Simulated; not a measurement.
# Bi_In (+1) in a 80-atom cell of In2O3 (R-3c)

Wanted: the geometry of Bi_In at charge +1 in In2O3 (R-3c), and the states that it brings. We take a cell of 80 host atoms with 1 In taken out and 1 Bi put in.

Main program and level: unnamed code; plane-wave PAW DFT, r2SCAN; relaxation and single points of a defect supercell at fixed charge in a uniform background.

## Step 1: Starting point

The cell holds 80 atoms: 31 In, 1 Bi and 48 O. Its edges and angles: a = 11.607 Å, b = 11.607 Å, c = 11.607 Å, α = 56.7°, β = 56.7°, γ = 56.7°. It derives from In2O3 (space group R-3c). Nearest the centre at fractional (0.429, 0.429, 0.429): Bi2 at 0.00 Å, O50 at 2.13 Å, O28 at 2.13 Å, O19 at 2.13 Å, O27 at 2.26 Å, O16 at 2.26 Å, O45 at 2.26 Å, In1 at 3.12 Å. The cell carries charge +1.

Screening for the image-charge correction: ε∞ = (5.22, 5.22, 4.98), ε0 = (12.14, 12.14, 15.15), computed on the host (DFPT, PBEsol, on the r2SCAN cell), and a cell off the functional's own equilibrium shifts the ionic part.

The cell's shortest repeat is 11.0 Å.

The total moment is held at 1 μB.

## Step 2: Geometry, r2SCAN

Each atom starts 0.05 Å or so off its site in a random direction: a symmetric start keeps its symmetry, and would miss off-centre moves and Jahn–Teller distortions. Forces are taken at one point at (¼, ¼, ¼). The cell holds 1 electron fewer than the neutral one, with a uniform background that keeps it neutral on the whole. The electron count is odd, so at least one spin is unpaired; this run locks the moment at 1 μB.

qp1_M1.relax/input.yaml reads:

```yaml
crystal:
  lattice:
    - [5.50869548, 3.18044685, 9.70899349]
    - [-5.50869548, 3.18044685, 9.70899349]
    - [0.0, -6.36089361, 9.70899352]
  atoms:
    - { symbol: In, position: [0.32146711, 0.32146711, 0.32146711] }
    - { symbol: Bi, position: [0.42853289, 0.42853289, 0.42853289] }
    - { symbol: In, position: [0.17853289, 0.17853289, 0.17853289] }
    - { symbol: In, position: [0.07146711, 0.07146711, 0.07146711] }
    - { symbol: O, position: [0.02329444, 0.375, 0.22670556] }
    - { symbol: O, position: [0.375, 0.22670556, 0.02329444] }
    - { symbol: O, position: [0.22670556, 0.02329444, 0.375] }
    - { symbol: O, position: [0.47670556, 0.125, 0.27329444] }
    - { symbol: O, position: [0.27329444, 0.47670556, 0.125] }
    - { symbol: O, position: [0.125, 0.27329444, 0.47670556] }
    - { symbol: In, position: [0.32146711, 0.32146711, 0.82146711] }
    - { symbol: In, position: [0.42853289, 0.42853289, 0.92853289] }
    - { symbol: In, position: [0.17853289, 0.17853289, 0.67853289] }
    - { symbol: In, position: [0.07146711, 0.07146711, 0.57146711] }
    - { symbol: O, position: [0.02329444, 0.375, 0.72670556] }
    - { symbol: O, position: [0.375, 0.22670556, 0.52329444] }
    - { symbol: O, position: [0.22670556, 0.02329444, 0.875] }
    - { symbol: O, position: [0.47670556, 0.125, 0.77329444] }
    - { symbol: O, position: [0.27329444, 0.47670556, 0.625] }
    - { symbol: O, position: [0.125, 0.27329444, 0.97670556] }
    - { symbol: In, position: [0.32146711, 0.82146711, 0.32146711] }
    - { symbol: In, position: [0.42853289, 0.92853289, 0.42853289] }
    - { symbol: In, position: [0.17853289, 0.67853289, 0.17853289] }
    - { symbol: In, position: [0.07146711, 0.57146711, 0.07146711] }
    - { symbol: O, position: [0.02329444, 0.875, 0.22670556] }
    - { symbol: O, position: [0.375, 0.72670556, 0.02329444] }
    - { symbol: O, position: [0.22670556, 0.52329444, 0.375] }
    - { symbol: O, position: [0.47670556, 0.625, 0.27329444] }
    - { symbol: O, position: [0.27329444, 0.97670556, 0.125] }
    - { symbol: O, position: [0.125, 0.77329444, 0.47670556] }
    - { symbol: In, position: [0.32146711, 0.82146711, 0.82146711] }
    - { symbol: In, position: [0.42853289, 0.92853289, 0.92853289] }
    - { symbol: In, position: [0.17853289, 0.67853289, 0.67853289] }
    - { symbol: In, position: [0.07146711, 0.57146711, 0.57146711] }
    - { symbol: O, position: [0.02329444, 0.875, 0.72670556] }
    - { symbol: O, position: [0.375, 0.72670556, 0.52329444] }
    - { symbol: O, position: [0.22670556, 0.52329444, 0.875] }
    - { symbol: O, position: [0.47670556, 0.625, 0.77329444] }
    - { symbol: O, position: [0.27329444, 0.97670556, 0.625] }
    - { symbol: O, position: [0.125, 0.77329444, 0.97670556] }
    - { symbol: In, position: [0.82146711, 0.32146711, 0.32146711] }
    - { symbol: In, position: [0.92853289, 0.42853289, 0.42853289] }
    - { symbol: In, position: [0.67853289, 0.17853289, 0.17853289] }
    - { symbol: In, position: [0.57146711, 0.07146711, 0.07146711] }
    - { symbol: O, position: [0.52329444, 0.375, 0.22670556] }
    - { symbol: O, position: [0.875, 0.22670556, 0.02329444] }
    - { symbol: O, position: [0.72670556, 0.02329444, 0.375] }
    - { symbol: O, position: [0.97670556, 0.125, 0.27329444] }
    - { symbol: O, position: [0.77329444, 0.47670556, 0.125] }
    - { symbol: O, position: [0.625, 0.27329444, 0.47670556] }
    - { symbol: In, position: [0.82146711, 0.32146711, 0.82146711] }
    - { symbol: In, position: [0.92853289, 0.42853289, 0.92853289] }
    - { symbol: In, position: [0.67853289, 0.17853289, 0.67853289] }
    - { symbol: In, position: [0.57146711, 0.07146711, 0.57146711] }
    - { symbol: O, position: [0.52329444, 0.375, 0.72670556] }
    - { symbol: O, position: [0.875, 0.22670556, 0.52329444] }
    - { symbol: O, position: [0.72670556, 0.02329444, 0.875] }
    - { symbol: O, position: [0.97670556, 0.125, 0.77329444] }
    - { symbol: O, position: [0.77329444, 0.47670556, 0.625] }
    - { symbol: O, position: [0.625, 0.27329444, 0.97670556] }
    - { symbol: In, position: [0.82146711, 0.82146711, 0.32146711] }
    - { symbol: In, position: [0.92853289, 0.92853289, 0.42853289] }
    - { symbol: In, position: [0.67853289, 0.67853289, 0.17853289] }
    - { symbol: In, position: [0.57146711, 0.57146711, 0.07146711] }
    - { symbol: O, position: [0.52329444, 0.875, 0.22670556] }
    - { symbol: O, position: [0.875, 0.72670556, 0.02329444] }
    - { symbol: O, position: [0.72670556, 0.52329444, 0.375] }
    - { symbol: O, position: [0.97670556, 0.625, 0.27329444] }
    - { symbol: O, position: [0.77329444, 0.97670556, 0.125] }
    - { symbol: O, position: [0.625, 0.77329444, 0.47670556] }
    - { symbol: In, position: [0.82146711, 0.82146711, 0.82146711] }
    - { symbol: In, position: [0.92853289, 0.92853289, 0.92853289] }
    - { symbol: In, position: [0.67853289, 0.67853289, 0.67853289] }
    - { symbol: In, position: [0.57146711, 0.57146711, 0.57146711] }
    - { symbol: O, position: [0.52329444, 0.875, 0.72670556] }
    - { symbol: O, position: [0.875, 0.72670556, 0.52329444] }
    - { symbol: O, position: [0.72670556, 0.52329444, 0.875] }
    - { symbol: O, position: [0.97670556, 0.625, 0.77329444] }
    - { symbol: O, position: [0.77329444, 0.97670556, 0.625] }
    - { symbol: O, position: [0.625, 0.77329444, 0.97670556] }
  host:
    repeats: [2, 2, 2]
    atoms:
      - { symbol: In, position: [0.64293421, 0.64293421, 0.64293421] }
      - { symbol: In, position: [0.85706579, 0.85706579, 0.85706579] }
      # ... 8 more atoms of the perfect host
total_charge: 1
basis:
  ecutwfc: 500
  xc_grid: 2
hamiltonian:
  xc: r2scan
  pseudopotentials: { kind: paw, paw: { folder: soft_1 } }
kpoints:
  mp_grid: { grid: [1, 1, 1], shift: [0.25, 0.25, 0.25] }
magnetization:
  spin_polarized: true
  initial_magnetization: 1
  spin_locking: { lock_magnetization: hard }
scf:
  occupations: { method: fixed }
  max_iter: 60
output:
  forces: true
  charged_corrections:
    epsilon: [5.22, 5.22, 4.98]
    static_epsilon: [12.14, 12.14, 15.15]
    defect_position: [0.428533, 0.428533, 0.428533]
relax:
  f_tol: 0.02
  max_steps: 80
  random_displacement: { amplitude: 0.05, seed: 1094 }
checkpoint:
  write: "../qp1_M1.relax.run"
  compress: false
  write_wavefunctions: true
  write_every: 100000
```

The run is started by

```sh
$ dft run input.yaml --threads 4 --pin off --max-ram 15073MiB --backend cpu --events-out ev --progress --plain --runs-dir out
```

Numbers of over 12 decimals in the logs are rounded to 6 here.

Output:

```text
[... repeated set-up lines and file paths are left out, and long positions are rounded to six places ...]
Warning: This run holds its total moment fixed (magnetization.spin_locking.lock_magnetization: hard) and mixes its density by anderson or broyden (scf.mixing.algorithm, typed or taken by auto). [...]
Engine: dft, aarch64-unknown-linux-gnu
Pseudopotentials: kind: paw
Pseudopotential: In, paw, valence charge 13, recommended cutoff 500 eV (meta_gga), soft_1/In.paw
Pseudopotential: Bi, paw, valence charge 15, recommended cutoff 500 eV (meta_gga), soft_1/Bi.paw
Pseudopotential: O, paw, valence charge 6, recommended cutoff 500 eV (meta_gga), soft_1/O.paw
Functional definition: r2SCAN
  parameter k0 = 0.174
  parameter k1 = 0.065
  parameter a1 = 4.9479
  exchange = r2scan_x(k0 = k0, k1 = k1, a1 = a1)
  correlation = r2scan_c
Crystal: 80 atoms, lattice volume = 1020.616 Å³
Basis set: ecut = 500 eV, 25859 PW (Γ), exchange–correlation on 180×180×180 points (8 copies of the dense FFT grid, shifted against one another)
Bands: 433, of which v1, the nominal top of the filled ones, is band 353 counted from 1 (352 counted from 0)
Symmetry: 1 space group operations
k-points: 1
Non-local potential: In, projectors of the file, l = 0: 2, l = 1: 2, l = 2: 2, l = 3: 1
Non-local potential: Bi, projectors of the file, l = 0: 2, l = 1: 2, l = 2: 2, l = 3: 1
Non-local potential: O, projectors of the file, l = 0: 2, l = 1: 2, l = 2: 1
PAW form: soft (Blöchl's): semilocal exchange-correlation on the pseudo side does not see the compensation charge
PAW frozen core: In, regenerated for the run's functional (the file was generated under x = pbe(κ = 0.804, μ = 0.219515), c = pbe(β = 0.066725))
PAW frozen core: Bi, regenerated for the run's functional (the file was generated under x = pbe(κ = 0.804, μ = 0.219515), c = pbe(β = 0.066725))
PAW frozen core: O, regenerated for the run's functional (the file was generated under x = pbe(κ = 0.804, μ = 0.219515), c = pbe(β = 0.066725))
PAW one-centre angular grid: In, 590 points (default); XC on 160 Gauss nodes
PAW one-centre angular grid: Bi, 590 points (default); XC on 160 Gauss nodes
PAW one-centre angular grid: O, 302 points (default); XC on 160 Gauss nodes
Initial density: superposition of atomic densities (chi_scale 0.1, normalization cell, long waves kept (reshape's long-wave potential 0.11 eV rms))
Starting moments: Σ|m| = 1 μB on 80 of 80 sites
Initial wavefunctions: pseudopotential atomic-orbital guess
Functional: x = r2scan, c = r2scan; τ floored in thin density (d = 2e-4 eV/Å³)
SCF iter   1: F=—  HF=-213709.014854 eV  |F-HF|=—  |Δ(HF+E_count)|=         —  Δρ=3.86e-2 (↑3.74e-2 ↓3.86e-2)  dr2=4.84e1  dr2_τ=9.65e-1  dr2_m=1.33e-2  M=1.000 μB ∫|m|=1.014 μB  β_m=1.20  ethr=3.10e-3  ⟨swp⟩=5.0  Hψ=2504  notcnv=0  defer=156
preconditioner: auto → Resta (q_TF=auto, 2.565 Å⁻¹)  ε∞=3.9  [insulator: Δε(μ)=1.291 eV  Ē_g=17.975 eV  n_scr=294 (ndim 8)  ℏωp=30.9 eV  f_vac=0.000  ε∞_Penn≈3.9]
spin=Collinear: Resta preconditioning applied to the charge; magnetization (m = ρ↑ − ρ↓) channel mixes plain (no charge-response kernel on spin).
SCF iter   2: F=—  HF=-213704.022851 eV  |F-HF|=—  |Δ(HF+E_count)|=    4.99e0  Δρ=2.64e-2 (↑2.64e-2 ↓2.63e-2)  dr2=2.17e1  dr2_τ=1.24e-1  dr2_m=1.03e-2  M=1.000 μB ∫|m|=1.068 μB  β_m=1.20  ethr=3.10e-3  ⟨swp⟩=3.0  Hψ=1639  notcnv=0  defer=157  κ⁻¹=1.0e0(r=1)
SCF iter   3: F=—  HF=-213701.335892 eV  |F-HF|=—  |Δ(HF+E_count)|=    2.69e0  Δρ=1.04e-2 (↑1.02e-2 ↓1.04e-2)  dr2=2.80e0  dr2_τ=3.72e-2  dr2_m=1.84e-3  M=1.000 μB ∫|m|=1.137 μB  β_m=1.20  ethr=3.08e-3  ⟨swp⟩=3.0  Hψ=1528  notcnv=0  defer=157  κ⁻¹=7.9e-2(r=2)
SCF iter   4: F=—  HF=-213701.037539 eV  |F-HF|=—  |Δ(HF+E_count)|=   2.98e-1  Δρ=4.51e-3 (↑4.51e-3 ↓4.49e-3)  dr2=4.64e-1  dr2_τ=1.01e-2  dr2_m=3.12e-4  M=1.000 μB ∫|m|=1.132 μB  β_m=1.20  ethr=3.98e-4  ⟨swp⟩=3.0  Hψ=1537  notcnv=0  defer=157  κ⁻¹=1.2e-2(r=3)
SCF iter   5: F=—  HF=-213701.105422 eV  |F-HF|=—  |Δ(HF+E_count)|=   6.79e-2  Δρ=1.82e-3 (↑1.82e-3 ↓1.79e-3)  dr2=9.42e-2  dr2_τ=1.47e-3  dr2_m=1.59e-4  M=1.000 μB ∫|m|=1.123 μB  β_m=1.20  ethr=6.58e-5  ⟨swp⟩=3.0  Hψ=1423  notcnv=0  defer=157  κ⁻¹=1.5e-3(r=4)
SCF iter   6: F=—  HF=-213701.150286 eV  |F-HF|=—  |Δ(HF+E_count)|=   4.49e-2  Δρ=7.67e-4 (↑7.04e-4 ↓7.67e-4)  dr2=1.42e-2  dr2_τ=1.88e-4  dr2_m=7.65e-5  M=1.000 μB ∫|m|=1.133 μB  β_m=1.20  ethr=1.34e-5  ⟨swp⟩=2.0  Hψ=1416  notcnv=0  defer=157  κ⁻¹=2.1e-4(r=5)
SCF iter   7: F=—  HF=-213701.151995 eV  |F-HF|=—  |Δ(HF+E_count)|=   1.71e-3  Δρ=3.50e-4 (↑3.50e-4 ↓3.35e-4)  dr2=3.12e-3  dr2_τ=4.75e-5  dr2_m=3.79e-5  M=1.000 μB ∫|m|=1.132 μB  β_m=1.20  ethr=2.01e-6  ⟨swp⟩=2.5  Hψ=1210  notcnv=0  defer=157  κ⁻¹=7.9e-5(r=6)
SCF iter   8: F=—  HF=-213701.152974 eV  |F-HF|=—  |Δ(HF+E_count)|=   9.79e-4  Δρ=1.34e-4 (↑1.34e-4 ↓1.32e-4)  dr2=6.15e-4  dr2_τ=8.41e-6  dr2_m=3.04e-6  M=1.000 μB ∫|m|=1.132 μB  β_m=1.20  ethr=4.43e-7  ⟨swp⟩=2.5  Hψ=1571  notcnv=0  defer=155  κ⁻¹=1.5e-5(r=7)
SCF iter   9: F=—  HF=-213701.153216 eV  |F-HF|=—  |Δ(HF+E_count)|=   2.42e-4  Δρ=5.27e-5 (↑5.04e-5 ↓5.27e-5)  dr2=8.07e-5  dr2_τ=1.54e-6  dr2_m=9.38e-7  M=1.000 μB ∫|m|=1.132 μB  β_m=1.20  ethr=8.72e-8  ⟨swp⟩=2.0  Hψ=1320  notcnv=0  defer=157  κ⁻¹=2.5e-6(r=8)
[...]
relax step   4: F+E_penalty+E_count = -213702.60545387 eV  Δ(F+E_penalty+E_count) = -5.568e-3 eV  max|allowed force component| = 4.850e-2 eV/Å  Δτ_max = 0.0110 Å  (9 SCF iters, accepted)
[...]
relax step   5: F+E_penalty+E_count = -213702.60564144 eV  Δ(F+E_penalty+E_count) = -1.876e-4 eV  max|allowed force component| = 8.320e-3 eV/Å  Δτ_max = 0.0031 Å  (7 SCF iters, accepted)
NSCF: frozen V_eff on 1 k-points
the band table was solved once a step of the walk had ended and its energy, with any forces and stress, was formed, with the checks that follow a solve (3357 applications of the Hamiltonian). They found nothing against the state; [...]
iter 1 solved again at ethr=2.73e-12 eV; its pass at ethr=3.10e-3 eV (dr2=1.93e-8 eV) is discarded
SCF iter   1: F=—  HF=-213702.605641 eV  |F-HF|=—  |Δ(HF+E_count)|=         —  Δρ=9.74e-7 (↑9.70e-7 ↓9.74e-7)  dr2=1.91e-8  dr2_τ=4.07e-10  dr2_m=1.10e-10  M=1.000 μB ∫|m|=1.142 μB  β_m=1.20  ethr=2.73e-12  ⟨swp⟩=2.0  Hψ=3051  notcnv=0
SCF iter   2: F=-213702.605641 eV  HF=-213702.605641 eV  |F-HF|=2.85e-8  |Δ(HF+E_count)|=   2.87e-8  Δρ=7.38e-7 (↑7.38e-7 ↓7.38e-7)  dr2=1.19e-8  dr2_τ=2.10e-10  dr2_m=3.53e-12  M=1.000 μB ∫|m|=1.142 μB  ethr=2.71e-12  ⟨swp⟩=2.0  Hψ=1579  notcnv=0
SCF 6 converged in 2 iterations: F = -213702.605641 eV  dr2 = 1.19e-8
NSCF: frozen V_eff on 1 k-points
the band table was solved once a step of the walk had ended and its energy, with any forces and stress, was formed, with the checks that follow a solve (2375 applications of the Hamiltonian). They found nothing against the state; [...]
SCF converged after 2 iterations
Stability not checked: this state was not tested for a lower state beside it, because the mixer in use, unlike msr1, does not test its closes by its own steps (another_mixer; see scf.mixing.algorithm and scf.lower_state_search)
Magnetization: 1.0000 μB (353.0000 up, 352.0000 down)
Absolute magnetization: 1.1366 μB (∫|ρ↑−ρ↓|, with the PAW one-centre terms)
Spin contamination: 0.0028 ħ² per cell (⟨S²⟩ above its minimum at these occupations)
Per-site moments (μB) at R_I (Å): [(9.623725387729962e-5, 0.868269), (0.095389, 0.898819), (0.000563746, 0.878464), [... 77 left out ...]
Free energy (F): -213702.605641 eV
Harris-Foulkes:  -213702.605641 eV  (|F-HF|=2.85e-8)
Internal energy: -213702.605641 eV  (E = F + TS)
E sigma→0 (E₀):  -213702.605641 eV
Fermi energy:    9.696629 (↑ 9.696629, ↓ 8.585131) eV
--- Per-component energies (eV) ---
  E_band       = -237.672064
  E_kinetic    = 15229.454824
  E_local      = -45209.715658  (includes V_loc(G=0)·N_el)
  E_nonlocal   = 13140.566706
  E_hartree    = 17783.242218
  E_xc         = -7564.954725
  E_vxc        = -7884.280163  (∫ρ·V_xc dr)
  E_paw        = -150065.837823  (= ΣΔE_a)
  E_vpaw       = -11588.089910  (= ΣTr[D̂ρ^β])
  E_aug_tail   = 0.009740  (compensation charges beyond the density's cutoff)
  E_vtau       = 507.898611  (kinetic-family band-sum trace: ∫τ·v_τ [+ j·A + Jᵃ·Aᵃ] dr)
  E_ewald      = -57044.645148
  E_core_change = 29.274225  (= ΣΔE_core)
  E_smearing   = -0.000000  (= −TS)
  E_closure    = 0.000000  (closes the sum)
  E_deformation_potential = 17.778486  (in the stress; not in F)
  Σ components = -213702.605641   (vs F -213702.605641, Δ=0.00e0)
--- Forces (eV/Å), atoms counted from 1 ---
  atom   1  In     0.00013358     0.00017995     0.00167854
  atom   2  Bi     0.00049289     0.00043527    -0.00831487
  [... 13 atoms left out ...]
  atom  16  O     -0.00026792     0.00141061     0.00102691
  [... 2 atoms left out ...]
  atom  19  O     -0.00083542    -0.00281376     0.00083068
  [... 7 atoms left out ...]
  atom  27  O      0.00143621    -0.00023119     0.00122690
  atom  28  O     -0.00207282     0.00197224     0.00053629
  [... 5 atoms left out ...]
  atom  34  In     0.00009797     0.00014843    -0.00051359
  [... 10 atoms left out ...]
  atom  45  O     -0.00147161    -0.00114527     0.00146407
  [... 4 atoms left out ...]
  atom  50  O      0.00237811     0.00064378     0.00044795
  [... 13 atoms left out ...]
  atom  64  In     0.00017574    -0.00067855    -0.00049400
  [... 16 atoms left out ...]
  max |Σ_I F_I| component: 1.03e-3 eV/Å
--- Charged-cell corrections in eV (Makov–Payne, q = +1.000 e, ε = [12.140, 12.140, 15.150]) ---
  F (periodic)     = -213702.605641  (uncorrected; the corrections below are reported, never added to it)
  E_corr1          = +0.158000  (monopole, q²α_M/2ε̄L, of the cell on which ε is isotropic)
  F Makov-Payne    = -213702.447642  (F + E_corr1; no measured alignment; for a localised charge, not one spread in a band: unchecked)
  no potential alignment in this run, which stands beside a crystal: run the host's input off dft write-host-input, and read the two finished runs by dft place-levels (neither reads a slab, a wire or a sheet, whose cell leaves a vacuum)
--- Band table (eV) ---
  k-point 0 ↑: bands = ["-13.7699", "-13.7699", "-13.5849", "-13.5215", [... 425 left out ...] "19.8055", "19.9246", "19.9662", "19.9962"]
  k-point 0 ↓: bands = ["-13.6864", "-13.6864", "-13.4677", "-13.4001", [... 425 left out ...] "19.8247", "19.9443", "19.9764", "20.0121"]
--- Relaxed structure (5 steps of the walk, 5 accepted, 0 SCFs on fresh bases) ---
  F+E_penalty+E_count = -213702.60564144 eV   max|allowed force component| = 8.320e-3 eV/Å
  atoms:
    - { symbol: In, position: [0.318731, 0.318298, 0.318878] }
    - { symbol: Bi, position: [0.428837, 0.428401, 0.428994] }
    [... 13 atoms left out ...]
    - { symbol: O, position: [0.378197, 0.224536, 0.521333] }
    [... 2 atoms left out ...]
    - { symbol: O, position: [0.267748, 0.473469, 0.631688] }
    [... 7 atoms left out ...]
    - { symbol: O, position: [0.224969, 0.520748, 0.378346] }
    - { symbol: O, position: [0.473912, 0.631097, 0.267904] }
    [... 5 atoms left out ...]
    - { symbol: In, position: [0.063814, 0.573888, 0.575024] }
    [... 10 atoms left out ...]
    - { symbol: O, position: [0.521185, 0.377758, 0.225118] }
    [... 4 atoms left out ...]
    - { symbol: O, position: [0.631542, 0.267314, 0.474056] }
    [... 13 atoms left out ...]
    - { symbol: In, position: [0.574321, 0.574441, 0.063967] }
    [... 16 atoms left out ...]
```

The job ended after 7.7 min (4 threads of Arm Neoverse V2, shared host; peak memory 6.7 GiB; 30 min of CPU time).

Relaxation path:

```
step  energy less that of the first step (eV)  largest force component (eV/Å)
   1                                   0.0000                          1.9824
   2                                  -1.1458                          0.6192
   3                                  -1.4466                          0.0791
   4                                  -1.4522                          0.0485
   5                                  -1.4524                          0.0083
```

The atoms that moved most (Å, from the sites as typed, ahead of the random displacement, the mean shift of all atoms taken out):

```
atom      dx      dy      dz  length
 In1   0.000   0.000  -0.082   0.082
 O19  -0.015  -0.068  -0.020   0.073
 O50   0.067   0.021  -0.020   0.073
 O28  -0.051   0.047  -0.020   0.072
In54   0.061  -0.032  -0.016   0.070
In34  -0.058  -0.037  -0.016   0.070
In64  -0.003   0.069  -0.016   0.070
In41   0.025   0.038   0.027   0.053
```

The largest force component ends at 0.0083 eV/Å, within the tolerance of 0.02 eV/Å. The energy fell by 1.45 eV, counted from the randomly displaced start.

Neighbours of Bi2 at the end:

```
atom  distance (Å)
 O19         2.179
 O28         2.179
 O50         2.179
 O16         2.268
 O27         2.268
 O45         2.268
 In1         3.207
In34         3.326
In54         3.326
In64         3.327
```

(Part 1 of 2 ends here.)

[Logs are printed without paths, hosts, clocks, repeated set-up lines and the standing remarks that a program may print on its own settings, such as how far it seeks lower states.]

[Hosts, paths, dates, database ids (printed as entryN), source tags and the programs' standing remarks are cut or masked in the printed files.]

[A defect's name tells the site on which it was built; relaxed atoms can leave that site.]

[For some hosts the program warned that the k-mesh of the response run may be too coarse for force constants and the static dielectric constant; such warnings are not shown here.]
